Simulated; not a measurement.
**Zn3SbN3 (Cm): G0W0 on DFT+U starts**

Wanted: the sensitivity of G0W0 for Zn3SbN3 (Cm) to the U on Zn d.

Calculated with an electronic-structure code; G0W0 on a series of starts, plane waves, PAW.

**1. Starting point**

It takes space group Cm (No. 8, monoclinic). The conventional cell has a = 6.788 Å, b = 6.566 Å, c = 5.577 Å, α = 90.00°, β = 125.21°, γ = 90.00°. Nearest to Zn lie 3 N at 1.95 to 1.96 Å. Nearest to Zn lie 3 N at 1.97 to 2.00 Å. Sb has 3 N at 2.04 to 2.06 Å nearest. N has 3 Zn at 1.96 to 2.00 Å and 1 Sb at 2.06 Å nearest. Nearest to N lie 3 Zn at 1.95 to 1.97 Å and 1 Sb at 2.04 Å. Farther neighbours and most contacts between anions are not listed.

The cell and positions are those that the Materials Project relaxed with its own functionals (PBE, PBE+U or r2SCAN), kept fixed. Spin-orbit coupling is left out unless a step names it.

**2. Start PBE**

Now the one-shot GW correction: screening in the RPA, then the self-energy of the levels asked for. This step takes PAW set soft_1 files.

This step: G0W0 on PBE, plane waves, PAW; PAW set soft_1.

Contents of input.yaml:

```yaml
crystal:
  lattice:
    - [3.3938895471, -3.283248115, 0.0]
    - [3.3938895471, 3.283248115, 0.0]
    - [-3.2155964401, 0.0, 4.5561292986]
  atoms:
    - { symbol: Zn, position: [0.64265811, 0.64265811, 0.11808447] }
    - { symbol: Zn, position: [0.75601403, 0.31486041, 0.51982585] }
    - { symbol: Zn, position: [0.31486041, 0.75601403, 0.51982585] }
    - { symbol: Sb, position: [0.06050886, 0.06050886, 0.00241463] }
    - { symbol: "N", position: [0.41103526, 0.94206134, 0.29988336] }
    - { symbol: "N", position: [0.94206134, 0.41103526, 0.29988336] }
    - { symbol: "N", position: [0.698722, 0.698722, 0.81219049] }
kpoints:
  mp_grid: { grid: [4, 4, 4] }
hamiltonian:
  xc: pbe
  pseudopotentials: { kind: paw, paw: { folder: soft_1 } }
scf:
  occupations: { method: fixed }
gw:
  n_empty_bands: 423
  ecut_chi: 150.0
  qp_bands: [v2, c2]
  qp_kpoints: band_edges
  screening: { model: contour_deformation }
```

On the command line:

```
> dft run input.yaml --threads 2 --pin off --max-ram 92160MiB --backend cuda --events-out ev --progress --plain --runs-dir out --devices 1 --max-vram 13GiB
```

Numbers of over 12 decimals in the logs are rounded to 6 here.

The log of the run:

```text
GPUs: using 1 of 1 available (devices: 1).
Engine: dft, x86_64-unknown-linux-gnu
Pseudopotentials: kind: paw
Pseudopotential: Zn, paw, valence charge 12, recommended cutoff 420 eV (normal), soft_1/Zn.paw
Pseudopotential: Sb, paw, valence charge 15, recommended cutoff 420 eV (normal), soft_1/Sb.paw
Pseudopotential: N, paw, valence charge 5, recommended cutoff 420 eV (normal), soft_1/N.paw
Functional definition: PBE
  parameter kappa = 0.804
  parameter beta = 0.066725
  exchange = pbe_x(kappa = kappa, mu = beta*pi^2/3)
  correlation = pbe_c(beta = beta)
device memory: the entry about to start is reckoned to put 1.4 GiB on a device that reports 52.8 GiB free (of which the cap on the GPU budget leaves the run 13.0 GiB)
GPU FFT provider: cuFFT
GPU libraries: cuBLAS 13.8.2, cuFFT 12.4.0, cuSOLVER 12.3.4
Crystal: 7 atoms, lattice volume = 101.538 Å³
Basis set: ecut = 420 eV, 1987 PW (Γ)
Bands: 40, of which v1, the nominal top of the filled ones, is band 33 counted from 1 (32 counted from 0)
Symmetry: 2 space group operations
Space group: Cm (ITA 8), of the structure as read, at distance tolerance 4.7e-5 Å
k-points: 24 of 64 (time reversal used)
Non-local potential: Zn, projectors of the file, l = 0: 2, l = 1: 2, l = 2: 3, l = 3: 1
Non-local potential: Sb, projectors of the file, l = 0: 2, l = 1: 2, l = 2: 2, l = 3: 1
Non-local potential: N, projectors of the file, l = 0: 2, l = 1: 2, l = 2: 1
PAW form: soft (Blöchl's): semilocal exchange-correlation on the pseudo side does not see the compensation charge
PAW one-centre angular grid: Zn, 590 points (default); XC on 64 Gauss nodes
PAW one-centre angular grid: Sb, 590 points (default); XC on 64 Gauss nodes
PAW one-centre angular grid: N, 110 points (default); XC on 64 Gauss nodes
Initial density: superposition of atomic densities (chi_scale 0.1, normalization cell, long waves kept (reshape's long-wave potential 0.03 eV rms))
Initial wavefunctions: pseudopotential atomic-orbital guess
GPU buffer pool allocated for 40960 grid points (all kernels)
GPU transforms: local potential and band sums: pruned to the plane-wave sphere, on 32×32×40
Functional: x = pbe(κ = 0.804, μ = 0.219515), c = pbe(β = 0.066725)
SCF iter   1: F=—  HF=-17594.624425 eV  |F-HF|=—  |Δ(HF+E_count)|=         —  Δρ=7.68e-2  dr2=7.41e0  ethr=3.10e-3  ⟨swp⟩=4.9  Hψ=3781  notcnv=0  defer=117
preconditioner: auto → Resta (q_TF=auto, 2.539 Å⁻¹)  ε∞=5.2  [insulator: Δε(μ)=2.150 eV  Ē_g=14.526 eV  n_scr=30 (ndim 8)  ℏωp=29.9 eV  f_vac=0.006  ε∞_Penn≈5.2]
SCF iter   2: F=—  HF=-17592.876989 eV  |F-HF|=—  |Δ(HF+E_count)|=    1.75e0  Δρ=2.91e-2  dr2=5.28e-1  ethr=3.10e-3  ⟨swp⟩=3.0  Hψ=1963  notcnv=0  defer=120
SCF iter   3: F=—  HF=-17592.782953 eV  |F-HF|=—  |Δ(HF+E_count)|=   9.40e-2  Δρ=1.55e-2  dr2=1.94e-1  ethr=8.00e-4  ⟨swp⟩=3.0  Hψ=1775  notcnv=0  defer=120
SCF iter   4: F=—  HF=-17592.777374 eV  |F-HF|=—  |Δ(HF+E_count)|=   5.58e-3  Δρ=9.10e-3  dr2=4.52e-2  ethr=2.93e-4  ⟨swp⟩=2.2  Hψ=1516  notcnv=0  defer=120
SCF iter   5: F=—  HF=-17592.765761 eV  |F-HF|=—  |Δ(HF+E_count)|=   1.16e-2  Δρ=2.02e-3  dr2=3.27e-3  ethr=6.84e-5  ⟨swp⟩=2.0  Hψ=1776  notcnv=0  defer=120
SCF iter   6: F=—  HF=-17592.767302 eV  |F-HF|=—  |Δ(HF+E_count)|=   1.54e-3  Δρ=4.10e-4  dr2=1.85e-4  ethr=4.95e-6  ⟨swp⟩=2.0  Hψ=1582  notcnv=0  defer=120
SCF iter   7: F=—  HF=-17592.767482 eV  |F-HF|=—  |Δ(HF+E_count)|=   1.80e-4  Δρ=2.57e-4  dr2=6.60e-5  ethr=2.81e-7  ⟨swp⟩=2.0  Hψ=1693  notcnv=0  defer=119
SCF iter   8: F=—  HF=-17592.767503 eV  |F-HF|=—  |Δ(HF+E_count)|=   2.10e-5  Δρ=2.21e-4  dr2=4.39e-5  ethr=1.00e-7  ⟨swp⟩=2.0  Hψ=1560  notcnv=0  defer=76
SCF iter   9: F=—  HF=-17592.767495 eV  |F-HF|=—  |Δ(HF+E_count)|=   8.11e-6  Δρ=4.50e-5  dr2=1.52e-6  ethr=6.66e-8  ⟨swp⟩=2.0  Hψ=1486  notcnv=0  defer=74
[...]
NSCF: frozen V_eff on 1 k-points
device memory: the entry about to start is reckoned to put 0.6 GiB on a device that reports 51.7 GiB free (of which the cap on the GPU budget leaves the run 13.0 GiB)
NSCF: frozen V_eff on 1 k-points
device memory: the entry about to start is reckoned to put 0.6 GiB on a device that reports 51.7 GiB free (of which the cap on the GPU budget leaves the run 13.0 GiB)
NSCF: frozen V_eff on 1 k-points
SCF converged after 12 iterations
Free energy (F): -17592.767496 eV
Harris-Foulkes:  -17592.767496 eV  (|F-HF|=9.56e-9)
Internal energy: -17592.767496 eV  (E = F + TS)
E sigma→0 (E₀):  -17592.767496 eV
Fermi energy:    8.560593 eV
--- Per-component energies (eV) ---
  E_band       = -45.593184
  E_kinetic    = 987.518133
  E_local      = -8043.394320  (includes V_loc(G=0)·N_el)
  E_nonlocal   = 2958.273456
  E_hartree    = 3098.834214
  E_xc         = -510.365500
  E_vxc        = -467.213660  (∫ρ·V_xc dr)
  E_paw        = -10621.606737  (= ΣΔE_a)
  E_vpaw       = -1678.443080  (= ΣTr[D̂ρ^β])
  E_aug_tail   = 0.002015  (compensation charges beyond the density's cutoff)
  E_ewald      = -5462.028759
  E_smearing   = -0.000000  (= −TS)
  E_closure    = 0.000000  (closes the sum)
  Σ components = -17592.767496   (vs F -17592.767496, Δ=0.00e0)
--- Band table (eV; the first three rows and the last of 24) ---
  k-point 0: bands = [... 29 lower, 5.9511, 7.2895, 7.6413, 7.9778, 10.8624, 11.8003, 12.5909, 12.9973, ... 3 higher]
  k-point 1: bands = [... 29 lower, 6.4645, 7.3551, 7.6157, 8.3549, 9.9926, 11.9221, 12.2162, 13.1084, ... 3 higher]
  k-point 2: bands = [... 29 lower, 7.0056, 7.1857, 7.3892, 8.2869, 10.3845, 11.2203, 11.4816, 13.4601, ... 3 higher]
  k-point 23: bands = [... 29 lower, 7.2666, 7.4235, 7.9664, 8.4089, 11.7638, 12.5638, 13.1683, 13.3229, ... 3 higher]
--- G₀W₀: contour deformation, 7 samples at zero and on the imaginary axis and 2 off it, 64 q-points, 423 empty bands' worth ---
  eigenvalues of the whole cell's RPA ε∞ on this k-mesh (on a slab, of 1 + 4πα/V) = 7.1819, 8.1305, 8.1672; static W/v taken at q = 0 is 0.128006
  gw.qp_kpoints: band_edges: 19 of 24 stored k-points solved, in 1 pass; an edge of the gap read off the rows below is read off those points alone
    valence top: of the k-points left out ik 16 came nearest to being solved in a further pass, in band 33 (counted from 1, as in the quasiparticle table): it holds the edge there only if its correction is more favourable than any solved in that band by at least 0.508 eV; those differ by 0.102 eV
    conduction bottom: of the k-points left out ik 11 came nearest to being solved in a further pass, in band 34 (counted from 1, as in the quasiparticle table): it holds the edge there only if its correction is more favourable than any solved in that band by at least 0.868 eV; those differ by 0.237 eV
    ik  band        ε_KS         Σx   Σc(E_QP)       V_xc       Z   E_QP_lin       E_QP  E_QP is
     0    32      7.6413   -25.2702     3.7199   -20.9073  0.7288     6.9881     6.9984  root
     0    33      7.9778   -25.3477     3.5231   -21.1778  0.7354     7.3215     7.3311  root
     0    34     10.8624   -10.7158    -3.6302   -14.5119  0.7796    11.0287    11.0282  root
     0    35     11.8003   -13.2262    -3.4763   -16.9492  0.7599    12.0482    12.0470  root
     1    32      7.6157   -25.2692     3.7463   -20.9011  0.7272     6.9843     6.9939  root
     1    33      8.3549   -23.5305     2.8749   -20.0887  0.7414     7.7818     7.7880  root
     1    34      9.9926   -11.6020    -3.2060   -14.9433  0.7815    10.1280    10.1278  root
     1    35     11.9221   -10.3239    -4.0376   -14.6183  0.7627    12.1804    12.1789  root
     2    32      7.3892   -24.3689     3.7206   -20.0658  0.7230     6.7979     6.8068  root
     2    33      8.2869   -23.1070     2.6472   -19.8979  0.7435     7.7190     7.7250  root
     2    34     10.3845   -11.6563    -3.3433   -15.2221  0.7722    10.6076    10.6069  root
     2    35     11.2203   -10.2083    -3.7601   -14.1243  0.7776    11.3765    11.3761  root
     3    32      7.5415   -25.6323     3.8251   -21.1519  0.7265     6.8750     6.8863  root
     3    33      8.3033   -23.4654     2.9792   -19.8973  0.7410     7.7074     7.7144  root
[...]
22    35     12.0825   -10.8490    -4.0942   -15.2930  0.7516    12.4354    12.4323  root
    23    32      7.9664   -26.6342     3.9382   -22.0748  0.7286     7.3366     7.3453  root
    23    33      8.4089   -25.8767     3.6622   -21.6702  0.7280     7.8583     7.8645  root
    23    34     11.7638    -9.1635    -4.0535   -13.4518  0.7668    11.9997    11.9986  root
    23    35     12.5638   -10.0490    -4.2452   -14.5820  0.7477    12.8541    12.8517  root
```

The job ended after 53 s (1 × NVIDIA H100 80GB HBM3 (shared by 6 runs) with 2 threads of AMD EPYC 7R13 (Zen 3), shared host; peak memory 2.3 GiB; 88 s of CPU time).

This step gave:

```
bands summed                                 : 456
RPA ε∞ on this mesh (eigenvalues)            : 7.182, 8.131, 8.167
plane waves in the screening matrix          : 427
q-points in the mesh                         : 64
G0W0 gap on the mesh                         : 2.140 eV
k of the valence top                         : 0.25, -0.25, 0
k of the conduction bottom                   : 0, 0, 0.25
starting gap on the mesh                     : 1.432 eV
Z at the valence top                         : 0.7401
Z at the conduction bottom                   : 0.7815
least direct G0W0 gap on the computed points : 2.340 eV
```

The gap on the mesh goes from 1.43 eV to 2.14 eV, a correction of +0.71 eV. Between the two edge states, bare exchange in place of the xc potential would open the gap by 7.02 eV, and correlation takes back 6.31 eV.

**3. Start PBE+U(Zn-d,2)**

A Hubbard term shifts the chosen shell in the start, and with it the screening and the orbitals.

This step: G0W0 on PBE+U, plane waves, PAW; PAW set soft_1.

Changes to input.yaml since step 2:

```diff
@@ -17,2 +17,5 @@
   xc: pbe
+  hubbard:
+    projectors: ortho-atomic
+    sites: [{ species: Zn, l: d, u_eff: 2.0 }]
   pseudopotentials: { kind: paw, paw: { folder: soft_1 } }
```

The log of the run:

```text
GPUs: using 1 of 1 available (devices: 1).
[...]
GPU FFT provider: cuFFT
GPU libraries: cuBLAS 13.8.2, cuFFT 12.4.0, cuSOLVER 12.3.4
Crystal: 7 atoms, lattice volume = 101.538 Å³
Basis set: ecut = 420 eV, 1987 PW (Γ)
Bands: 40, of which v1, the nominal top of the filled ones, is band 33 counted from 1 (32 counted from 0)
Symmetry: 2 space group operations
[...]
k-points: 24 of 64 (time reversal used)
[...]
GPU buffer pool allocated for 40960 grid points (all kernels)
[...]
SCF iter   1: F=—  HF=-17594.554525 eV  |F-HF|=—  |Δ(HF+E_count)|=         —  Δρ=7.77e-2  dr2=7.54e0  ethr=3.10e-3  ⟨swp⟩=4.9  Hψ=3805  notcnv=0  defer=117
[...]
SCF iter  12: F=-17592.651036 eV  HF=-17592.651036 eV  |F-HF|=5.85e-9  |Δ(HF+E_count)|=   4.48e-8  Δρ=3.90e-6  dr2=1.23e-8  ethr=1.52e-10  ⟨swp⟩=1.0  Hψ=2548  notcnv=0
SCF 1 converged in 12 iterations: F = -17592.651036 eV  dr2 = 1.23e-8
[...]
Occupation matrices written to <dir>
[...]
0    32      7.5702   -24.2612     3.5130   -20.1802  0.7304     6.9946     7.0022  root
     0    33      7.8973   -24.3296     3.3105   -20.4522  0.7374     7.3236     7.3305  root
     0    34     10.8566   -10.5248    -3.6599   -14.3649  0.7812    11.0373    11.0368  root
     0    35     11.7889   -12.9596    -3.5236   -16.7529  0.7620    12.0600    12.0586  root
     1    32      7.5494   -24.3027     3.5496   -20.2018  0.7287     6.9910     6.9982  root
     1    33      8.2970   -22.7832     2.7188   -19.5542  0.7431     7.7821     7.7869  root
     1    34      9.9822   -11.3051    -3.2590   -14.7195  0.7833    10.1378    10.1375  root
     1    35     11.9166   -10.2270    -4.0505   -14.5460  0.7641    12.1868    12.1852  root
[...]
23    32      7.8899   -25.6540     3.7348   -21.3770  0.7302     7.3414     7.3478  root
    23    33      8.3462   -25.0580     3.4955   -21.0829  0.7293     7.8620     7.8667  root
    23    34     11.7645    -9.1090    -4.0571   -13.4104  0.7682    12.0100    12.0088  root
    23    35     12.5592    -9.9509    -4.2566   -14.5089  0.7496    12.8633    12.8607  root
[key lines of the parts left out:]
SCF converged after 12 iterations
Free energy (F): -17592.651036 eV
Fermi energy:    8.498426 eV
```

Wall time 57 s (1 × NVIDIA H100 80GB HBM3 (shared by 6 runs) with 2 threads); peak memory 2.3 GiB.

Numbers from this step:

- bands summed: 456
- RPA ε∞ on this mesh (eigenvalues): 7.058, 7.969, 7.996
- plane waves in the screening matrix: 427
- q-points in the mesh: 64
- G0W0 gap on the mesh: 2.152 eV
- k of the valence top: 0.25, -0.25, 0
- k of the conduction bottom: 0, 0, 0.25
- starting gap on the mesh: 1.484 eV
- Z at the valence top: 0.7420
- Z at the conduction bottom: 0.7833
- least direct G0W0 gap on the computed points: 2.351 eV

Against the run with 4×4×4 mesh, 423 empty bands, screening to 150 eV, PAW set soft_1 files on PBE, the gap moves by +0.011 eV, while the start moved by +0.05 eV.

**4. Start PBE+U(Zn-d,8)**

Changes to input.yaml since step 3:

```diff
@@ -19,3 +19,3 @@
     projectors: ortho-atomic
-    sites: [{ species: Zn, l: d, u_eff: 2.0 }]
+    sites: [{ species: Zn, l: d, u_eff: 8.0 }]
   pseudopotentials: { kind: paw, paw: { folder: soft_1 } }
```

The log of the run:

```text
GPUs: using 1 of 1 available (devices: 1).
[...]
GPU FFT provider: cuFFT
GPU libraries: cuBLAS 13.8.2, cuFFT 12.4.0, cuSOLVER 12.3.4
Crystal: 7 atoms, lattice volume = 101.538 Å³
Basis set: ecut = 420 eV, 1987 PW (Γ)
Bands: 40, of which v1, the nominal top of the filled ones, is band 33 counted from 1 (32 counted from 0)
Symmetry: 2 space group operations
[...]
k-points: 24 of 64 (time reversal used)
[...]
1    35     11.9048   -10.0231    -4.0748   -14.3890  0.7665    12.1976    12.1959  root
[...]
23    32      7.7473   -23.9740     3.4277   -20.1023  0.7318     7.2993     7.3033  root
    23    33      8.2272   -23.6263     3.2383   -19.9906  0.7307     7.8268     7.8299  root
    23    34     11.7662    -8.9931    -4.0623   -13.3194  0.7709    12.0316    12.0303  root
    23    35     12.5487    -9.7400    -4.2786   -14.3464  0.7524    12.8794    12.8764  root
[key lines of the parts left out:]
SCF converged after 11 iterations
Free energy (F): -17592.379070 eV
Fermi energy:    8.378481 eV
```

It took 1.7 min on 1 × NVIDIA H100 80GB HBM3 (shared by 6 runs) with 2 threads; peak memory 2.3 GiB.

This step gave:

* bands summed: 456
* RPA ε∞ on this mesh (eigenvalues): 6.823, 7.665, 7.673
* plane waves in the screening matrix: 427
* G0W0 gap on the mesh: 2.207 eV
* k of the valence top: 0.25, -0.25, 0
* k of the conduction bottom: 0, 0, 0.25
* starting gap on the mesh: 1.583 eV
* least direct G0W0 gap on the computed points: 2.402 eV

Against the run with 4×4×4 mesh, 423 empty bands, screening to 150 eV, PAW set soft_1 files on PBE+U(Zn-d,2), the gap moves by +0.06 eV, while the start moved by +0.10 eV.

**5. Start PBE+U(Zn-d,10)**

Changes to input.yaml since step 4:

```diff
@@ -19,3 +19,3 @@
     projectors: ortho-atomic
-    sites: [{ species: Zn, l: d, u_eff: 8.0 }]
+    sites: [{ species: Zn, l: d, u_eff: 10.0 }]
   pseudopotentials: { kind: paw, paw: { folder: soft_1 } }
```

The log of the run:

```text
GPUs: using 1 of 1 available (devices: 1).
[...]
GPU FFT provider: cuFFT
GPU libraries: cuBLAS 13.8.2, cuFFT 12.4.0, cuSOLVER 12.3.4
Crystal: 7 atoms, lattice volume = 101.538 Å³
Basis set: ecut = 420 eV, 1987 PW (Γ)
Bands: 40, of which v1, the nominal top of the filled ones, is band 33 counted from 1 (32 counted from 0)
Symmetry: 2 space group operations
[...]
k-points: 24 of 64 (time reversal used)
[...]
1    35     11.9019    -9.9746    -4.0799   -14.3505  0.7670    12.1996    12.1979  root
[...]
23    32      7.7171   -23.6494     3.3761   -19.8405  0.7319     7.2804     7.2842  root
    23    33      8.2016   -23.3428     3.1939   -19.7611  0.7308     7.8110     7.8139  root
    23    34     11.7667    -8.9651    -4.0629   -13.2968  0.7714    12.0368    12.0355  root
    23    35     12.5460    -9.6891    -4.2832   -14.3058  0.7530    12.8826    12.8795  root
[key lines of the parts left out:]
SCF converged after 11 iterations
Free energy (F): -17592.307222 eV
Fermi energy:    8.352183 eV
```

Wall time 79 s (1 × NVIDIA H100 80GB HBM3 (shared by 6 runs) with 2 threads); peak memory 2.3 GiB.

This step gave:

* bands summed: 456
* RPA ε∞ on this mesh (eigenvalues): 6.772, 7.599, 7.603
* plane waves in the screening matrix: 427
* G0W0 gap on the mesh: 2.226 eV
* k of the valence top: 0.25, -0.25, 0
* k of the conduction bottom: 0, 0, 0.25
* starting gap on the mesh: 1.604 eV
* least direct G0W0 gap on the computed points: 2.420 eV

Against the run with 4×4×4 mesh, 423 empty bands, screening to 150 eV, PAW set soft_1 files on PBE+U(Zn-d,8), the gap moves by +0.019 eV, while the start moved by +0.02 eV.

**6. The series**

All with 4×4×4 mesh, 423 empty bands, screening to 150 eV, PAW set soft_1 files. Times are wall times on 1 × NVIDIA H100 80GB HBM3 (shared by 6 runs) with 2 threads of AMD EPYC 7R13 (Zen 3), shared host, good to a factor of about two.

```
U on Zn d (eV)  starting gap (eV)  G0W0 gap (eV)  shift (eV)  mean RPA ε∞     time
             0               1.43           2.14       +0.71         7.83     53 s
             2               1.48           2.15       +0.67         7.67     57 s
             8               1.58           2.21       +0.62         7.39  1.7 min
            10               1.60           2.23       +0.62         7.32     79 s
```

**7. What came out**

| Item | Value |
| --- | --- |
| PBE | start 1.43 eV, G0W0 2.14 eV |
| PBE+U(Zn-d,2) | start 1.48 eV, G0W0 2.15 eV |
| PBE+U(Zn-d,8) | start 1.58 eV, G0W0 2.21 eV |
| PBE+U(Zn-d,10) | start 1.60 eV, G0W0 2.23 eV |
| known limits | not at the basis limit; d shell near the gap, gap tends to lie low; no spin-orbit coupling |

In words: From 0 to 10 eV the starting gap changes by +0.17 eV and the G0W0 gap by +0.09 eV, while the mean ε∞ goes from 7.83 to 7.32. The correction stays positive over the whole series, so no start here reproduces itself. Bands and cutoff are finite, so the gap is not at the basis limit. The miss can reach some tenths of an eV and take either sign; the mesh is an error of its own. A d shell, filled or nearly so, lies near the gap. One-shot GW converges very slowly in bands there, not always from below, and on a semilocal start the gap tends to come out low; starts rich in exact exchange can overshoot instead. The many-body steps are scalar-relativistic: spin-orbit coupling is not in them.

[Paths, hosts, dates, memory and timing lines, banners, echoed tables and standing remarks are left out of the program output.]

[Logs are printed without paths, hosts, clocks, repeated set-up lines and the standing remarks that a program may print on its own settings, such as how far it seeks lower states.]

[Runs of the session that timed out or met a known fault of the program may be left out.]

[Cells called generated may have been cut or substituted from an entry of the Crystallography Open Database or the Materials Project.]

[Hosts, paths, dates, database ids (printed as entryN), source tags and the programs' standing remarks are cut or masked in the printed files.]
